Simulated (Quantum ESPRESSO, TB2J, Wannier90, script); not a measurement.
# KTiS2: a test of exchange couplings that could not be completed, part 2 of 2

Aim: exchange couplings of KTiS2 from a Wannier model, and a test of them on the energies of other orders.

Quantum ESPRESSO, Wannier90 and TB2J; PBE, plane waves, collinear spins.

So far. Step 2 (Collinear state): The run ends ferromagnetic, in the typed pattern.

### Step 6. Wannier90, spin down

w_dn.win is the same file as w_up.win; the overlaps are those of the other spin channel.

On the command line:

```bash
$ OMP_NUM_THREADS=1 mpirun -n 4 wannier90.x w_dn > wannier90_dn.out
```

Numbers of over 12 decimals in the logs are rounded to 6 here.

Output:

```text
[excerpt: banners, tables of k-points and intermediate centres left out]
                                    SYSTEM
                                    ------
                              Lattice Vectors (Ang)
                    a_1     1.831278   1.057289   7.296870
                    a_2    -1.831278   1.057289   7.296870
                    a_3     0.000000  -2.114578   7.296870
                   Unit Cell Volume:      84.76875  (Ang^3)
                        Reciprocal-Space Vectors (Ang^-1)
                    b_1     1.715519   0.990456   0.287027
[...]
 All done: wannier90 exiting
```

Wannier90's subspace iteration was stopped at its cap, which is common practice; the check of the interpolation is the first test of the model.

This step gave:

```yaml
gauge_invariant_spread: 25.49 Å²
diagonal_spread: 0.2623 Å²
off_diagonal_spread: 7.445 Å²
total_spread: 33.20 Å²
```

Interpolated by postw90 (geninterp) along a path through the zone, the model misses the run's bands near the Fermi energy by 15 meV r.m.s. (61 meV at most).

### Step 7. Couplings by TB2J

On the command line:

```bash
$ OMP_NUM_THREADS=1 wann2J.py --posfile POSCAR --efermi 8.4973 --kmesh 7 7 7 --elements Ti --prefix_up w_up --prefix_down w_dn --emin -15.2 --nz 60 --rcut 8 --np 1 --output_path TB2J_results > tb2j.out
```

Output:

```text
TB2J version 0.9.22
Copyright (C) 2018-2026  TB2J group.
This software is distributed with the 2-Clause BSD License, without any warranty. For more details, see the LICENSE file delivered with this software.
Reading atomic structure from file ./POSCAR.
Reading Wannier90 hamiltonian: spin up.
Reading Wannier90 hamiltonian: spin down.
Starting to calculate exchange.
Using CPU for calculation.
starting to prepare eigenvalues and eigenvectors for 343 k-points...
Finished preparing eigenvalues and eigenvectors.
starting to prepare eigenvalues and eigenvectors for 343 k-points...
Finished preparing eigenvalues and eigenvectors.
A gap is found at -14.785972, set emin to it.
Green's function Calculation started.
All calculation finished. The results are in TB2J_results directory.
```

The first shells as TB2J gives them (meV; mean, least and largest), not tested:

```csv
pair,distance (Å),pairs,mean,least,largest
Ti-Ti,3.663,6,10.9,10.8,11.0
Ti-Ti,6.344,6,-1.39,-1.41,-1.34
Ti-Ti,7.325,6,-0.926,-0.93,-0.923
```

### Step 8. Order ferro +

Contents of order.in:

```
&control
  calculation = 'scf', prefix = 'w', outdir = './tmp', pseudo_dir = './pseudo'
/
&system
  ibrav = 0, nat = 4, ntyp = 3
  ecutwfc = 71
  occupations = 'smearing', smearing = 'fd', degauss = 0.003675
  nspin = 2
  starting_magnetization(2) = 0.125
/
&electrons
  conv_thr = 1e-07, mixing_beta = 0.25, mixing_mode = 'local-TF', electron_maxstep = 100
/
CELL_PARAMETERS angstrom
 1.83127795 1.05728882 7.29687015
 -1.83127795 1.05728882 7.29687015
 0.00000000 -2.11457764 7.29687015
ATOMIC_SPECIES
 K 1.0 K.upf
 Ti 1.0 Ti.upf
 S 1.0 S.upf
ATOMIC_POSITIONS crystal
 K 0.50000000 0.50000000 0.50000000
 Ti 0.00000000 0.00000000 0.00000000
 S 0.72947400 0.72947400 0.72947400
 S 0.27052600 0.27052600 0.27052600
K_POINTS automatic
 10 10 10 0 0 0
```

On the command line:

```bash
$ OMP_NUM_THREADS=1 mpirun -n 4 pw.x -nk 4 -in order.in > order.out
```

Output:

```text
[excerpt: banner, timings and solver notes left out]
[banner, memory and clock lines left out]
     bravais-lattice index     =            0
     lattice parameter (alat)  =      14.3564  a.u.
     unit-cell volume          =     572.0479 (a.u.)^3
     number of atoms/cell      =            4
     number of atomic types    =            3
     number of electrons       =        33.00
[...]
xc contribution           =     -43.10522411 Ry
     ewald contribution        =    -147.05446704 Ry
     total magnetization       =     0.97 Bohr mag/cell
     absolute magnetization    =     1.10 Bohr mag/cell
     convergence has been achieved in  12 iterations
     XML data file, charge density, pseudopotentials, collected wavefunctions
                                        0.00s GPU  (    2919 calls)
                                        0.00s GPU  (    2919 calls)
[key lines of the parts left out:]
!    total energy              =    -223.36767037 Ry
the Fermi energy is     8.4805 ev
```

It took 6.3 min on 4 MPI ranks.

The run ends ferromagnetic, with a largest moment of 0.74 μB and 0.000 eV an atom from the first run.

### Step 9. Order antiferro q=(0,0,1/2) +−

Contents of order.in:

```
&control
  calculation = 'scf', prefix = 'w', outdir = './tmp', pseudo_dir = './pseudo'
/
&system
  ibrav = 0, nat = 8, ntyp = 4
  ecutwfc = 71
  occupations = 'smearing', smearing = 'fd', degauss = 0.003675
  nspin = 2
  starting_magnetization(2) = 0.125
  starting_magnetization(3) = -0.125
/
&electrons
  conv_thr = 1e-07, mixing_beta = 0.25, mixing_mode = 'local-TF', electron_maxstep = 100
/
CELL_PARAMETERS angstrom
 1.83127795 1.05728882 7.29687015
 -1.83127795 1.05728882 7.29687015
 0.00000000 -4.22915527 14.59374029
ATOMIC_SPECIES
 K 1.0 K.upf
 Ti1 1.0 Ti.upf
 Ti2 1.0 Ti.upf
 S 1.0 S.upf
ATOMIC_POSITIONS crystal
 K 0.50000000 0.50000000 0.25000000
 K 0.50000000 0.50000000 0.75000000
 Ti1 0.00000000 0.00000000 0.00000000
 Ti2 0.00000000 0.00000000 0.50000000
 S 0.72947400 0.72947400 0.36473700
 S 0.72947400 0.72947400 0.86473700
 S 0.27052600 0.27052600 0.13526300
 S 0.27052600 0.27052600 0.63526300
K_POINTS automatic
 10 10 5 0 0 0
```

Output:

```text
[excerpt: banner, timings and solver notes left out]
[banner, memory and clock lines left out]
     bravais-lattice index     =            0
     lattice parameter (alat)  =      14.3564  a.u.
     unit-cell volume          =    1144.0957 (a.u.)^3
     number of atoms/cell      =            8
     number of atomic types    =            4
     number of electrons       =        66.00
     number of Kohn-Sham states=           40
     kinetic-energy cutoff     =      71.0000  Ry
[...]
c_bands:  1 eigenvalues not converged
     c_bands:  1 eigenvalues not converged
     c_bands:  1 eigenvalues not converged
     c_bands:  1 eigenvalues not converged
     c_bands:  1 eigenvalues not converged
     total energy              =    -446.72941011 Ry
     estimated scf accuracy    <       0.00004220 Ry
     total magnetization       =    -0.01 Bohr mag/cell
     absolute magnetization    =     1.25 Bohr mag/cell
     iteration # 11     ecut=    71.00 Ry     beta= 0.25
     c_bands:  1 eigenvalues not converged
     c_bands:  1 eigenvalues not converged
```

Run time: 31 min. Hardware: 4 MPI ranks.

The run was cut off at its time limit.

### Step 10. Outcome

* test of the couplings: not completed

Fewer than two orders converged with their typed signs and full moments, so there is no difference of energies to predict.

[Logs and program files are shortened in this print: banners, set-up blocks, solver, clock and traceback lines can be left out without a mark of their own.]

[Logs are printed without paths, hosts, clocks, repeated set-up lines and the standing remarks that a program may print on its own settings, such as how far it seeks lower states.]

[Hosts, paths, dates, database ids (printed as entryN), source tags and the programs' standing remarks are cut or masked in the printed files.]

[Where a cell is said to come from a database of computed structures, the database is the Materials Project.]

[Lattice constants of own cells that a recipe calls measured were typed without a cited source.]

[This study's Quantum ESPRESSO runs used version 7.5.]
